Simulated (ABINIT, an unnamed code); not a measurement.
# Li3OBr (Pm-3m): G0W0 on several meshes in ABINIT, part 2 of 2

How does the mesh move the gap of Li3OBr (Pm-3m)?

ABINIT 10.8.3.22 (patched build); LDA and many-body steps on it, plane waves. Known limits of the many-body steps: not at the basis limit; no spin-orbit coupling; coarse k mesh.

So far. Step 4 (2×2×2): The gap on the mesh goes from 4.25 eV to 5.98 eV, a correction of +1.73 eV. Step 5 (Empty states on the mesh, 4×4×4 mesh, 55 bands): On this mesh the gap is 4.253 eV.

**6. Screening, 4×4×4 mesh, 51 bands, screening to 114.3 eV**

This step: RPA screening on LDA, plane waves, norm-conserving pseudopotentials.

run.abi

```
acell 3*1.0 Angstrom
rprim 
  3.948643000000 0.000000000000 0.000000000000
  0.000000000000 3.948643000000 0.000000000000
  0.000000000000 0.000000000000 3.948643000000
ntypat 3
znucl 3 35 8
natom 5
typat 1 1 1 2 3
xred 
  0.500000000000 0.000000000000 0.000000000000
  0.000000000000 0.000000000000 0.500000000000
  0.000000000000 0.500000000000 0.000000000000
  0.500000000000 0.500000000000 0.500000000000
  0.000000000000 0.000000000000 0.000000000000
pp_dirpath "pseudos"
pseudos "Li.upf, Br.upf, O.upf"
ecut 36
ngkpt 4 4 4
nshiftk 1
shiftk 0 0 0
kptopt 1
chksymbreak 0
istwfk *1
occopt 1
irdwfk 1
optdriver 3
nband 51
ecuteps 4.2
inclvkb 2
awtr 1
symchi 1
indata_prefix "in"
outdata_prefix "out"
tmpdata_prefix "tmp"
```

The run is started by

```bash
$ abinit run.abi > log
```

Numbers of over 12 decimals in the logs are rounded to 6 here.

The program printed:

```text
.Version 10.8.3.22 of ABINIT. v10.8.2 released Aug 2026.

 Symmetries : space group Pm -3 m (#221); Bravais cP (primitive cubic)
[... echo of the input left out ...]
== DATASET  1 ==================================================================
-   mpi_nproc: 1, omp_nthreads: -1 (-1 if OMP is not activated)

--- !DatasetInfo
iteration_state: {dtset: 1, }
dimensions: {natom: 5, nkpt: 10, mband: 51, nsppol: 1, nspinor: 1, nspden: 1, mpw: 4337, }
cutoff_energies: {ecut:  36.0, pawecutdg:  -1.0, }
electrons: {nelect:   2.20000000E+01, charge:   0.00000000E+00, occopt:   1.00000000E+00, tsmear:   1.00000000E-02, }

 SCREENING: Calculation of the susceptibility and dielectric matrices

 Based on a program developped by R.W. Godby, V. Olevano, G. Onida, and L. Reining.
 Incorporated in ABINIT by V. Olevano, G.-M. Rignanese, and M. Torrent.
.Using double precision arithmetic ; gwpc =  8

[... cell and pseudopotentials left out ...]
--------------------------------------------------------------------------------

 ==== K-mesh for the wavefunctions ====
 Number of points in the irreducible wedge :    10
[... list of points left out ...]
 Together with 48 symmetry operations and time-reversal symmetry
 yields    64 points in the full Brillouin Zone.

 ==== Q-mesh for the screening function ====
 Number of points in the irreducible wedge :    10
[... list of points left out ...]
 Together with 48 symmetry operations and time-reversal symmetry
 yields    64 points in the full Brillouin Zone.

 setmesh: FFT mesh size selected  =    27x   27x   27
          total number of points  =        19683

 vcoul_init : cutoff-mode = AUXILIARY_FUNCTION
 q-points for optical limit:   1
     1)      0.000010    0.000020    0.000030

- screening: taking advantage of time-reversal symmetry
- Maximum band index for partially occupied states nbvw = 11
- Remaining bands to be divided among processors   nbcw = 40
- Number of bands treated by each node ~40

 Number of electrons calculated from density =   22.0000; Expected =   22.0000
 average of density, n =  0.052952
 r_s =    1.6520
 omega_plasma =   22.1971 [eV]

 calculating chi0 at frequencies [eV] :
  1    0.000000E+00    0.000000E+00
  2    0.000000E+00    2.219713E+01

--------------------------------------------------------------------------------
  q-point number  1        q = ( 0.000000, 0.000000, 0.000000) [r.l.u.]
--------------------------------------------------------------------------------
[... chi0 elements left out ...]
 For q-point:  0.000010 0.000020 0.000030
  dielectric constant =   3.5300
  dielectric constant without local fields =   3.9959

  Average fulfillment of the sum rule on Im[epsilon] for q-point    1 :     48.94  [%]
[... wings left out ...]
  q-point number  2        q = ( 0.250000, 0.000000, 0.000000) [r.l.u.]
--------------------------------------------------------------------------------
[... chi0 elements left out ...]
  Average fulfillment of the sum rule on Im[epsilon] for q-point    2 :     65.63  [%]

 [... 8 further q-points ...]
```

This step gave:

| Quantity | Value |
| --- | --- |
| ε∞ with local fields, on this mesh, along the program's q direction | 3.53 |
| the same without local fields | 3.996 |
| plasma frequency | 22.20 eV |
| plane waves in the screening matrix | 171 |

**7. 4×4×4**

This step: G0W0 on LDA, plane waves, norm-conserving pseudopotentials.

Edit run.abi of step 6 so:

```diff
@@ -26,8 +26,17 @@
 irdwfk 1
-optdriver 3
+optdriver 4
 nband 51
+gwcalctyp 0
+ecutsigx 36
+symsigma 1
+nkptgw 2
+kptgw 
+  0.5000000000 0.5000000000 0.0000000000
+  0.0000000000 0.0000000000 0.0000000000
+bdgw 
+  10 13
+  9 14
 ecuteps 4.2
-inclvkb 2
-awtr 1
-symchi 1
+irdscr 1
+ppmodel 1
 indata_prefix "in"
```

The run is started by

```bash
$ abinit run.abi > log
```

The program printed:

```text
.Version 10.8.3.22 of ABINIT. v10.8.2 released Aug 2026.

 Symmetries : space group Pm -3 m (#221); Bravais cP (primitive cubic)
[... echo of the input left out ...]
== DATASET  1 ==================================================================
-   mpi_nproc: 1, omp_nthreads: -1 (-1 if OMP is not activated)

--- !DatasetInfo
iteration_state: {dtset: 1, }
dimensions: {natom: 5, nkpt: 10, mband: 51, nsppol: 1, nspinor: 1, nspden: 1, mpw: 4337, }
cutoff_energies: {ecut:  36.0, pawecutdg:  -1.0, }
electrons: {nelect:   2.20000000E+01, charge:   0.00000000E+00, occopt:   1.00000000E+00, tsmear:   1.00000000E-02, }

 SIGMA: Calculation of the GW corrections

 Based on a program developped by R.W. Godby, V. Olevano, G. Onida, and L. Reining.
 Incorporated in ABINIT by V. Olevano, G.-M. Rignanese, and M. Torrent.
.Using double precision arithmetic ; gwpc =  8

[... cell and pseudopotentials left out ...]
--------------------------------------------------------------------------------

 ==== K-mesh for the wavefunctions ====
 Number of points in the irreducible wedge :    10
[... list of points left out ...]
 Together with 48 symmetry operations and time-reversal symmetry
 yields    64 points in the full Brillouin Zone.

 ==== Q-mesh for screening function ====
 Number of points in the irreducible wedge :    10
[... list of points left out ...]
 Together with 48 symmetry operations and time-reversal symmetry
 yields    64 points in the full Brillouin Zone.

 vcoul_init : cutoff-mode = AUXILIARY_FUNCTION
 q-points for optical limit:   1
     1)      0.000010    0.000020    0.000030
 setmesh: FFT mesh size selected  =    45x   45x   45
          total number of points  =        91125

 Number of electrons calculated from density =   22.0000; Expected =   22.0000
[...]
number of omega for Sigma on real axis              0
 max omega for Sigma on real axis  [eV]           0.00
 zcut for avoiding poles [eV]                     0.10

 EPSILON^-1 parameters (SCR file):
 dimension of the eps^-1 matrix on file            171
 dimension of the eps^-1 matrix used               171
 number of plane-waves for wavefunctions          4337
 number of bands                                    51
 number of q-points in IBZ                          10
 number of frequencies                               2
 number of real frequencies                          1
 number of imag frequencies                          1

 matrix elements of self-energy operator (all in [eV])

 Perturbative Calculation

--- !SelfEnergy_ee
iteration_state: {dtset: 1, }
kpoint     : [   0.500,    0.500,    0.000, ]
spin       : 1
KS_gap     :    4.253
QP_gap     :    6.260
Delta_QP_KS:    2.007
data: !SigmaeeData |
     Band     E0 <VxcDFT>   SigX SigC(E0)      Z dSigC/dE  Sig(E)    E-E0       E
       10   1.879 -17.935 -23.139   4.277   0.775  -0.290 -18.654  -0.718   1.161
       11   1.879 -17.935 -23.139   4.277   0.775  -0.290 -18.654  -0.718   1.161
       12   6.132  -8.635  -3.904  -3.206   0.845  -0.184  -7.346   1.289   7.421
[...]
--- !SelfEnergy_ee
iteration_state: {dtset: 1, }
kpoint     : [   0.000,    0.000,    0.000, ]
spin       : 1
KS_gap     :    4.876
QP_gap     :    6.892
Delta_QP_KS:    2.015
data: !SigmaeeData |
     Band     E0 <VxcDFT>   SigX SigC(E0)      Z dSigC/dE  Sig(E)    E-E0       E
[...]
13   8.012  -8.730  -4.022  -3.278   0.841  -0.189  -7.527   1.203   9.215
       14   8.012  -8.730  -4.022  -3.278   0.841  -0.189  -7.527   1.203   9.215

== END DATASET(S) ==============================================================
================================================================================

 -outvars: echo values of variables after computation  --------
           etotal      0.0000000000E+00
            nband          51
             nkpt          10
          spgroup         221
 [... the other variables as echoed above ...]

 Calculation completed.
```

Hardware: 1 MPI rank.

This step gave:

```yaml
g0w0_gap_on_the_points_computed: 6.26 eV
starting_gap_on_the_mesh: 4.253 eV
k_of_the_valence_top: 0.5, 0.5, 0
k_of_the_conduction_bottom: 0.5, 0.5, 0
z_at_the_valence_top: 0.775
z_at_the_conduction_bottom: 0.845
least_direct_g0w0_gap_on_the_computed_points: 6.26 eV
```

Against G0W0 in ABINIT (2×2×2 mesh, 51 bands, screening to 114.3 eV, Godby-Needs plasmon pole), the gap moves by +0.279 eV.

**8. Side by side**

```
  run   mesh  bands  screening cutoff (eV)  DFT gap (eV)  gap on the mesh (eV)  direct (eV)  ε∞ used
2×2×2  2×2×2     51                  114.3         4.253                 5.981        5.981     4.46
4×4×4  4×4×4     51                  114.3         4.253                 6.260        6.260     3.53
```

**9. Summary of results**

```yaml
2x2x2: 5.981 eV
4x4x4: 6.260 eV
known_limits: not at the basis limit; no spin-orbit coupling; coarse k mesh
```

**Reading.** 4×4×4: +0.279 eV against 2×2×2. Bands and cutoff are finite, so the gap is not at the basis limit. The miss can reach some tenths of an eV and take either sign; the mesh is an error of its own. In the G0W0 runs levels were corrected at 2 k points alone, so a gap called «on the mesh» is the least over those, and an edge elsewhere would be missed. The 2×2×2 mesh is coarse for this cell, which bears on the long-range parts of exchange and screening. The many-body steps are scalar-relativistic: spin-orbit coupling is not in them.

[Paths, hosts, dates, memory and timing lines, banners, echoed tables and standing remarks are left out of the program output.]

[Logs are printed without paths, hosts, clocks, repeated set-up lines and the standing remarks that a program may print on its own settings, such as how far it seeks lower states.]

[Runs of the session that timed out or met a known fault of the program may be left out.]

[Hosts, paths, dates, database ids (printed as entryN), source tags and the programs' standing remarks are cut or masked in the printed files.]

[G0W0 gaps are taken among the corrected bands and points alone; a level outside them can change the order at an edge.]

[Where the unnamed code stands beside ABINIT at settings called matched, ABINIT's density can come from a denser mesh and the files from another edition; pairs whose starting gaps differed by over 0.03 eV were left out, so agreement reads better than it is.]
